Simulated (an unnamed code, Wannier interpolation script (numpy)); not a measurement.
## LaSe: cost and accuracy of the Hall conductivities

Cheaper and tighter settings are run for LaSe. Which results move, and what do they cost?

Method: PBEsol, plane waves, spinors with spin–orbit coupling; Wannier interpolation on the unnamed code's states.

## Step 1: The starting structure

The structure is cubic, space group Fm-3m (No. 225). Conventional cell: a = 6.060 Å, b = 6.060 Å, c = 6.060 Å, α = 90.00°, β = 90.00°, γ = 90.00°. Nearest to La lie 6 Se at 3.03 Å. Nearest to Se lie 6 La at 3.03 Å. Farther neighbours and most contacts between anions are not listed.

The cell is taken from the Crystallography Open Database. 

## Step 2: SCF on spinors, the unnamed code

Without spin–orbit coupling the spin Hall conductivity of a non-magnetic crystal vanishes, so the run uses two-component states. It also sets the energy scale for the windows of the Wannier step. A path through the zone is solved too, as a test for the model.

input.yaml reads:

```yaml
crystal:
  lattice:
    - [0.0, 3.03, 3.03]
    - [3.03, 0.0, 3.03]
    - [3.03, 3.03, 0.0]
  atoms:
    - { symbol: La, position: [0.0, 0.0, 0.0] }
    - { symbol: Se, position: [0.5, 0.5, 0.5] }
kpoints:
  mp_grid: { grid: [5, 5, 5] }
  band_path:
    path:
      - [0.0, 0.0, 0.0]
      - [0.5, 0.0, 0.5]
      - [0.625, 0.25, 0.625]
      - [0.375, 0.375, 0.75]
      - [0.0, 0.0, 0.0]
      - [0.5, 0.5, 0.5]
    npoints: 15
scf:
  occupations: { method: fermi_dirac, width: 0.05 }
  n_extra_bands: 27
  max_iter: 120
hamiltonian:
  xc: pbesol
magnetization:
  noncollinear: true
  spin_orbit: true
output:
  write_bands: true
  eigenvalues: true
checkpoint:
  write: ck
```

Run with:

```
dft run input.yaml --threads 4 --pin off --max-ram 9216MiB --backend cpu --events-out ev --progress --plain --runs-dir out
```

Numbers of over 12 decimals in the logs are rounded to 6 here.

Log:

```text
scf.n_extra_bands = 27 over 27 filled bands (N_el = 27.0): the run solves 54 bands
Engine: dft, x86_64-unknown-linux-gnu
Pseudopotentials: kind: paw_fr
Pseudopotential: La, paw_fr, valence charge 11, recommended cutoff 420 eV (normal), La.paw#standard-fr
Pseudopotential: Se, paw_fr, valence charge 16, recommended cutoff 420 eV (normal), Se.paw#standard-fr
Functional definition: PBEsol
[...]
k-point 0: bands = [... 23 lower, 9.2655, 9.2655, 9.2655, 12.1122, 12.1122, 12.1122, 12.1122, 12.2028, ... 23 higher]
  k-point 1: bands = [... 23 lower, 8.3652, 8.5409, 8.5409, 12.1389, 12.1389, 12.6121, 12.6121, 12.6520, ... 23 higher]
  k-point 2: bands = [... 23 lower, 7.6075, 7.7697, 7.7697, 12.7708, 12.7708, 13.2745, 13.2745, 13.3056, ... 23 higher]
  k-point 9: bands = [... 23 lower, 8.0532, 8.4217, 8.4217, 11.9923, 11.9923, 13.0750, 13.0750, 13.4365, ... 23 higher]
[key lines of the parts left out:]
SCF converged after 9 iterations
Magnetization: |M| = 0.0000 μB,  M = (+0.0000, +0.0000, +0.0000) μB
Free energy (F): -11594.919037 eV
Fermi energy:    12.006776 eV
```

Elapsed: 5.4 s, on 4 threads of Intel Xeon Platinum 8488C (Sapphire Rapids), shared host; peak memory 0.71 GiB.

This step gave:

```
Fermi energy : 12.01 eV
```

The run, held to time reversal, converged; its Fermi energy lies at 12.01 eV on this program's zero.

## Step 3: Overlaps and projections

Hall sums need up to millions of k-points, far too many to solve directly. Wannier functions carry the Hamiltonian from a coarse mesh to any point. States in the frozen window are kept exactly on the mesh, and the wide outer window gives the s and p orbitals states to project on.

Trial orbitals: La 6s, La 5d, La 4f, Se 4s and Se 4p (34 spinor functions). The windows are counted from the Fermi energy of the run before: outer to 12.3 eV above it, frozen to 2.0 eV.

input.yaml, the sections that differ from step 2:

```yaml
kpoints:
  mp_grid: { grid: [5, 5, 5] }
checkpoint:
  read: ck
output:
  wannier:
    kmesh: [3, 3, 3]
    projections:
      - { species: La, l: s, shell: 6 }
      - { species: La, l: d, shell: 5 }
      - { species: La, l: f, shell: 4 }
      - { species: Se, l: s, shell: 4 }
      - { species: Se, l: p, shell: 4 }
    seedname: w
    disentanglement:
      window: [-2.24, 24.28]
      frozen_window: [-2.24, 14.01]
      conv_tol: 1.0e-07
      mix: 1.0
    minimise: true
    conv_tol: 1.0e-05
    max_iter: 1500
    write_tb: true
# crystal, scf, hamiltonian, magnetization: as in step 2
```

Log:

```text
La: projections on atomic orbitals take those of the free atom [Kr 4d10] 4f0 5s2 5p6 5d1 6s2, of charge +0.00 (hamiltonian.pseudopotentials.projection_atoms); the dataset's partial waves leave at most 8.5e-6 of an orbital's norm unspanned inside its sphere
[...]
Crystal: 2 atoms, lattice volume = 55.636 Å³
Basis set: ecut = 420 eV, 1067 PW (Γ)
[...]
WARN: <dir> 372 periodic images of 364 elements of H(R) lie 4.88e-4 to 1.95e-3 Å beyond their element's nearest image, near the 9.77e-4 Å window within which an element is shared among its images; whether they share it moves the interpolated H(k) by 2.0e-1 eV (Frobenius norm, root mean square over the Brillouin zone); at the model's own mesh points H(k) does not change
[key lines of the parts left out:]
SCF converged after 3 iterations
Magnetization: |M| = 0.0000 μB,  M = (+0.0000, +0.0000, +0.0000) μB
Free energy (F): -11594.919037 eV
Fermi energy:    12.006832 eV
```

Wall time 5.3 s (4 threads); peak memory 0.68 GiB.

This step gave:

| Quantity | Value |
| --- | --- |
| gauge-invariant spread | 38.66 Å² |
| total spread | 46.56 Å² |
| line searches of the spread | 60 |
| subspace iterations | 21 |
| mean miss of frozen states between mesh points | 0.006578 eV |

## Step 4: Berry-phase sums

Now the model is summed over the zone. Several meshes show the convergence; the finer ones use the symmetry of the state to skip equivalent points.

A script picks the subspace from the projections, lowers the spread by a short descent, and takes spin and orbital operators from the orthonormalised projections. Pairs of states closer than 0.02 eV are damped in the spin and orbital sums (the key broadening serves the optics alone). Meshes are rounded to multiples of the Wannier mesh, and the results are averaged over the point group, which imposes its zeros and equalities. The tops of the windows are set anew from the energies on the Wannier mesh. 

berry.in reads:

```
seed = w
model = projections
fermi_energy = 12.00678
temperature = 300
threads = 4
electrons = 9
meshes = 27 27 27  60 60 60  90 90 90
reduce_mesh = true
outer_window = -2.24 23.93
frozen_window = -2.24 14.01
subspace_iterations = 15
spread_steps = 150
start = atomic
broadening = 0.05
bands_file = bands.tsv
path = 0 0 0  0.5 0 0.5  0.625 0.25 0.625  0.375 0.375 0.75  0 0 0  0.5 0.5 0.5
check_window = 1.5
```

Run with:

```
python berry.py berry.in
```

Log:

```text
Wannier interpolation of Berry-phase quantities

 bands 62, functions 34, k-points 27 (3 3 3), neighbours 8
 states in the outer window: 36 to 42; frozen: 22 to 28
 subspace: Omega_I = 39.3875 A^2 after 15 iterations; least singular value of the projections 6.55e-02; spread descent 150 steps; share on the trial orbitals 0.9612
 total spread 55.5060 A^2
   n      centre (A)                     spread (A^2)
   1   -1.4859   -1.4839   -1.5386     3.9414
   2    1.4859    1.4839    1.5386     3.9414
   3   -0.0032   -0.0032    0.0011     2.1467
   4    0.0032    0.0032   -0.0011     2.1467
   5    0.1025    0.0292   -0.0106     2.7375
   6   -0.1025   -0.0292    0.0106     2.7375
[...]
sums are averaged over 96 operations of the point group (48 with time reversal)
 Fermi level of the model for 9 electrons at 300 K: 12.0232 eV (+16 meV from the typed one)

 bands on the path within 1.5 eV of the Fermi level: miss against the run's own, r.m.s. 53.4 meV, largest 250 meV (1142 levels)
 model ready after 8 s

 anomalous Hall conductivity at the Fermi level (S/cm)
   mesh            T = 0: yz          zx          xy    |  T: yz          zx          xy       seconds   points summed
   27   27   27          0.0         0.0         0.0  |         0.0         0.0         0.0      12.7     19683
   60   60   60          0.0         0.0         0.0  |         0.0         0.0         0.0       4.7      6912
   90   90   90          0.0         0.0         0.0  |         0.0         0.0         0.0      13.0     20304
 mesh 27 27 27: spin Hall z:xy x:yz y:zx     -61.0     -61.0     -61.0; orbital     484.7     484.7     484.7; Nernst   0.000   0.000   0.000
 mesh 60 60 60: spin Hall z:xy x:yz y:zx     -93.5     -93.5     -93.5; orbital     502.4     502.4     502.4; Nernst   0.000   0.000   0.000
 mesh 90 90 90: spin Hall z:xy x:yz y:zx     -93.4     -93.4     -93.4; orbital     502.7     502.7     502.7; Nernst   0.000   0.000   0.000
 largest part removed by the averaging on the shifted mesh 27 27 27 (noise of model and mesh): ahc 0, shc 22, ohc 64

 at the Fermi level, T = 300 K: states below 9.000, density of states 1.580 /eV a cell
[...]
plasma energies xx yy zz (eV):    5.503    5.503    5.503
[...]
spin Hall conductivity ((hbar/e) S/cm); rows current, columns field
   x         0.0        0.0        0.0
             0.0        0.0      -93.4
             0.0       93.4        0.0
   y         0.0        0.0       93.4
             0.0        0.0        0.0
           -93.4        0.0        0.0
   z         0.0      -93.4        0.0
            93.4        0.0        0.0
             0.0        0.0        0.0
 orbital (atom-centred) Hall conductivity ((hbar/e) S/cm); rows current, columns field
   x         0.0        0.0        0.0
             0.0        0.0      502.7
             0.0     -502.7        0.0
   y         0.0        0.0     -502.7
             0.0        0.0        0.0
           502.7        0.0        0.0
   z         0.0      502.7        0.0
          -502.7        0.0        0.0
             0.0        0.0        0.0
[...]
done after 38 s
```

Wall time 38 s (4 threads); peak memory 0.2 GiB; 2.3 min of CPU time.

The model misses the run's bands near the Fermi energy by more than 50 meV r.m.s. or 400 meV, so its sums are not taken as properties.

Read from the output:

* least singular value of the projections: 0.06552
* miss along the path near the Fermi energy, r.m.s.: 0.05343 eV
* miss along the path near the Fermi energy, largest: 0.2502 eV

## Step 5: SCF on spinors, the unnamed code

The chain is run anew with the self-consistent mesh, the Wannier mesh and the top of the frozen window raised together, so their effects aren't told apart.

input.yaml, the sections that differ from step 3:

```yaml
kpoints:
  mp_grid: { grid: [6, 6, 6] }
  band_path:
    path:
      - [0.0, 0.0, 0.0]
      - [0.5, 0.0, 0.5]
      - [0.625, 0.25, 0.625]
      - [0.375, 0.375, 0.75]
      - [0.0, 0.0, 0.0]
      - [0.5, 0.5, 0.5]
    npoints: 15
output:
  write_bands: true
  eigenvalues: true
checkpoint:
  write: ck
# crystal, scf, hamiltonian, magnetization: as in step 3
```

Run with:

```
dft run input.yaml --threads 4 --pin off --max-ram 9216MiB --backend cpu --events-out ev --progress --plain --runs-dir out
```

Log:

```text
[...]
Crystal: 2 atoms, lattice volume = 55.636 Å³
Basis set: ecut = 420 eV, 1067 PW (Γ)
Bands: 54, of which v1, the nominal top of the filled ones, is band 27 counted from 1 (26 counted from 0)
Symmetry: 48 space group operations + 48 with time reversal
[...]
k-points: 16 of 216
Projection manifold: j_resolved (fully-relativistic pseudo-atomic orbitals)
[...]
k-point 0: bands = [... 23 lower, 9.2663, 9.2663, 9.2663, 12.1110, 12.1110, 12.1110, 12.1110, 12.2018, ... 23 higher]
  k-point 1: bands = [... 23 lower, 8.5449, 8.7118, 8.7118, 12.1063, 12.1063, 12.4740, 12.4740, 12.5182, ... 23 higher]
  k-point 2: bands = [... 23 lower, 7.7882, 7.9564, 7.9564, 12.4984, 12.4984, 13.1260, 13.1260, 13.1593, ... 23 higher]
  k-point 15: bands = [... 23 lower, 8.3016, 8.5166, 8.5166, 11.5233, 11.5233, 13.1600, 13.1600, 13.4510, ... 23 higher]
[key lines of the parts left out:]
SCF converged after 9 iterations
Magnetization: |M| = 0.0000 μB,  M = (+0.0000, +0.0000, +0.0000) μB
Free energy (F): -11594.927360 eV
Fermi energy:    12.121692 eV
```

It took 5.9 s on 4 threads; peak memory 0.71 GiB.

Read from the output:

```yaml
fermi_energy: 12.12 eV
```

The run, held to time reversal, converged; its Fermi energy lies at 12.12 eV on this program's zero.

Against the run before, the free energy moves by -4.2 meV an atom.

## Step 6: The Wannier set

The Wannier step is made anew for this run.

Trial orbitals: La 6s, La 5d, La 4f, Se 4s and Se 4p (34 spinor functions). The windows are counted from the Fermi energy of the run before: outer to 12.2 eV above it, frozen to 1.9 eV.

input.yaml, the sections that differ from step 5:

```yaml
kpoints:
  mp_grid: { grid: [6, 6, 6] }
checkpoint:
  read: ck
output:
  wannier:
    kmesh: [4, 4, 4]
    projections:
      - { species: La, l: s, shell: 6 }
      - { species: La, l: d, shell: 5 }
      - { species: La, l: f, shell: 4 }
      - { species: Se, l: s, shell: 4 }
      - { species: Se, l: p, shell: 4 }
    seedname: w
    disentanglement: { window: [-2.23, 24.27], frozen_window: [-2.23, 14.01] }
# crystal, scf, hamiltonian, magnetization: as in step 5
```

Log:

```text
[...]
Crystal: 2 atoms, lattice volume = 55.636 Å³
Basis set: ecut = 420 eV, 1067 PW (Γ)
Bands: 54, of which v1, the nominal top of the filled ones, is band 27 counted from 1 (26 counted from 0)
Symmetry: 48 space group operations + 48 with time reversal
[...]
k-points: 16 of 216
Projection manifold: j_resolved (fully-relativistic pseudo-atomic orbitals)
[...]
k-point 0: bands = [... 23 lower, 9.2663, 9.2663, 9.2663, 12.1110, 12.1110, 12.1110, 12.1110, 12.2018, ... 23 higher]
  k-point 1: bands = [... 23 lower, 8.5449, 8.7118, 8.7118, 12.1063, 12.1063, 12.4740, 12.4740, 12.5182, ... 23 higher]
  k-point 2: bands = [... 23 lower, 7.7881, 7.9564, 7.9564, 12.4985, 12.4985, 13.1260, 13.1260, 13.1594, ... 23 higher]
  k-point 15: bands = [... 23 lower, 8.3016, 8.5166, 8.5166, 11.5233, 11.5233, 13.1600, 13.1600, 13.4511, ... 23 higher]
[key lines of the parts left out:]
SCF converged after 2 iterations
Magnetization: |M| = 0.0000 μB,  M = (+0.0000, +0.0000, +0.0000) μB
Free energy (F): -11594.927360 eV
Fermi energy:    12.121714 eV
```

Elapsed: 6.6 s, on 4 threads; peak memory 0.74 GiB; 20 s of CPU time.

The run wrote the overlaps, projections and energies for the next step.

## Step 7: Berry-phase sums

The script again builds its own model from the overlaps and sums it.

berry.in reads:

```
seed = w
model = projections
fermi_energy = 12.12169
temperature = 300
threads = 4
electrons = 9
meshes = 28 28 28  60 60 60  88 88 88
reduce_mesh = true
outer_window = -2.23 23.83
frozen_window = -2.23 14.26
subspace_iterations = 15
spread_steps = 150
start = atomic
broadening = 0.05
bands_file = bands.tsv
path = 0 0 0  0.5 0 0.5  0.625 0.25 0.625  0.375 0.375 0.75  0 0 0  0.5 0.5 0.5
check_window = 1.5
```

Run with:

```
python berry.py berry.in
```

Log:

```text
Wannier interpolation of Berry-phase quantities

 bands 64, functions 34, k-points 64 (4 4 4), neighbours 8
 states in the outer window: 36 to 44; frozen: 22 to 28
 subspace: Omega_I = 47.7195 A^2 after 15 iterations; least singular value of the projections 3.18e-01; spread descent 22 steps; share on the trial orbitals 0.9924
 total spread 60.2908 A^2
   n      centre (A)                     spread (A^2)
   1    0.0000    0.0000    0.0000     4.7099
   2    0.0000    0.0000    0.0000     4.7099
   3    0.0000    0.0000    0.0000     2.3292
   4    0.0000    0.0000    0.0000     2.3292
   5    0.0000    0.0000    0.0000     2.7210
   6    0.0000    0.0000    0.0000     2.7210
[...]
sums are averaged over 96 operations of the point group (48 with time reversal)
 Fermi level of the model for 9 electrons at 300 K: 11.9932 eV (-129 meV from the typed one)

 bands on the path within 1.5 eV of the Fermi level: miss against the run's own, r.m.s. 51.8 meV, largest 206 meV (1140 levels)
 model ready after 7 s

 anomalous Hall conductivity at the Fermi level (S/cm)
   mesh            T = 0: yz          zx          xy    |  T: yz          zx          xy       seconds   points summed
   28   28   28          0.0         0.0         0.0  |         0.0         0.0         0.0      14.1     21952
   60   60   60          0.0         0.0         0.0  |         0.0         0.0         0.0       5.2      7680
   88   88   88          0.0         0.0         0.0  |         0.0         0.0         0.0      13.7     20992
 mesh 28 28 28: spin Hall z:xy x:yz y:zx     -38.8     -38.8     -38.8; orbital     472.1     472.1     472.1; Nernst   0.000   0.000   0.000
 mesh 60 60 60: spin Hall z:xy x:yz y:zx     -38.8     -38.8     -38.8; orbital     472.2     472.2     472.2; Nernst   0.000   0.000   0.000
 mesh 88 88 88: spin Hall z:xy x:yz y:zx     -38.7     -38.7     -38.7; orbital     472.2     472.2     472.2; Nernst   0.000   0.000   0.000
 largest part removed by the averaging on the shifted mesh 28 28 28 (noise of model and mesh): ahc 0, shc 0, ohc 1

 at the Fermi level, T = 300 K: states below 8.999, density of states 1.204 /eV a cell
[...]
plasma energies xx yy zz (eV):    5.666    5.666    5.666
[...]
spin Hall conductivity ((hbar/e) S/cm); rows current, columns field
   x         0.0        0.0        0.0
             0.0        0.0      -38.7
             0.0       38.7        0.0
   y         0.0        0.0       38.7
             0.0        0.0        0.0
           -38.7        0.0        0.0
   z         0.0      -38.7        0.0
            38.7        0.0        0.0
             0.0        0.0        0.0
 orbital (atom-centred) Hall conductivity ((hbar/e) S/cm); rows current, columns field
   x         0.0        0.0        0.0
             0.0        0.0      472.2
             0.0     -472.2        0.0
   y         0.0        0.0     -472.2
             0.0        0.0        0.0
           472.2        0.0        0.0
   z         0.0      472.2        0.0
          -472.2        0.0        0.0
             0.0        0.0        0.0
[...]
done after 40 s
```

It took 41 s on 4 threads; peak memory 0.35 GiB; 2.4 min of CPU time.

The model misses the run's bands near the Fermi energy by more than 50 meV r.m.s. or 400 meV, so its sums are not taken as properties.

This step gave:

```yaml
least_singular_value_of_the_projections: 0.3176
miss_along_the_path_near_the_fermi_energy_r_m_s: 0.05176 eV
miss_along_the_path_near_the_fermi_energy_largest: 0.2056 eV
```

## Step 8: The state with spin–orbit coupling, the unnamed code

The chain is run anew with the self-consistent mesh, the Wannier mesh and the top of the frozen window raised together, so their effects aren't told apart.

input.yaml, the sections that differ from step 6:

```yaml
kpoints:
  mp_grid: { grid: [8, 8, 8] }
  band_path:
    path:
      - [0.0, 0.0, 0.0]
      - [0.5, 0.0, 0.5]
      - [0.625, 0.25, 0.625]
      - [0.375, 0.375, 0.75]
      - [0.0, 0.0, 0.0]
      - [0.5, 0.5, 0.5]
    npoints: 15
output:
  write_bands: true
  eigenvalues: true
checkpoint:
  write: ck
# crystal, scf, hamiltonian, magnetization: as in step 6
```

Run with:

```
dft run input.yaml --threads 4 --pin off --max-ram 9216MiB --backend cpu --events-out ev --progress --plain --runs-dir out
```

Log:

```text
[...]
Crystal: 2 atoms, lattice volume = 55.636 Å³
Basis set: ecut = 420 eV, 1067 PW (Γ)
Bands: 54, of which v1, the nominal top of the filled ones, is band 27 counted from 1 (26 counted from 0)
Symmetry: 48 space group operations + 48 with time reversal
[...]
k-points: 29 of 512
Projection manifold: j_resolved (fully-relativistic pseudo-atomic orbitals)
[...]
k-point 0: bands = [... 23 lower, 9.2665, 9.2665, 9.2665, 12.1128, 12.1128, 12.1128, 12.1128, 12.2034, ... 23 higher]
  k-point 1: bands = [... 23 lower, 8.7805, 8.9179, 8.9179, 12.1003, 12.1003, 12.3288, 12.3288, 12.3804, ... 23 higher]
  k-point 2: bands = [... 23 lower, 8.1203, 8.2968, 8.2968, 12.2323, 12.2323, 12.8286, 12.8286, 12.8645, ... 23 higher]
  k-point 28: bands = [... 23 lower, 8.3072, 8.3943, 8.3943, 12.4731, 12.4731, 12.5129, 12.5129, 13.4713, ... 23 higher]
[key lines of the parts left out:]
SCF converged after 9 iterations
Magnetization: |M| = 0.0000 μB,  M = (+0.0000, +0.0000, +0.0000) μB
Free energy (F): -11594.904391 eV
Fermi energy:    12.012786 eV
```

Wall time 6.9 s (4 threads); peak memory 0.73 GiB; 25 s of CPU time.

Numbers from this step:

* Fermi energy: 12.01 eV

The run, held to time reversal, converged; its Fermi energy lies at 12.01 eV on this program's zero.

Against the run before, the free energy moves by 11 meV an atom.

(Continued in part 2 of 2.)

[Logs and program files are shortened in this print: banners, set-up blocks, solver, clock and traceback lines can be left out without a mark of their own.]

[Logs are printed without paths, hosts, clocks, repeated set-up lines and the standing remarks that a program may print on its own settings, such as how far it seeks lower states.]

[Hosts, paths, dates, database ids (printed as entryN), source tags and the programs' standing remarks are cut or masked in the printed files.]

[Where a cell is said to come from a database of computed structures, the database is the Materials Project.]

[Lattice constants of own cells that a recipe calls measured were typed without a cited source.]
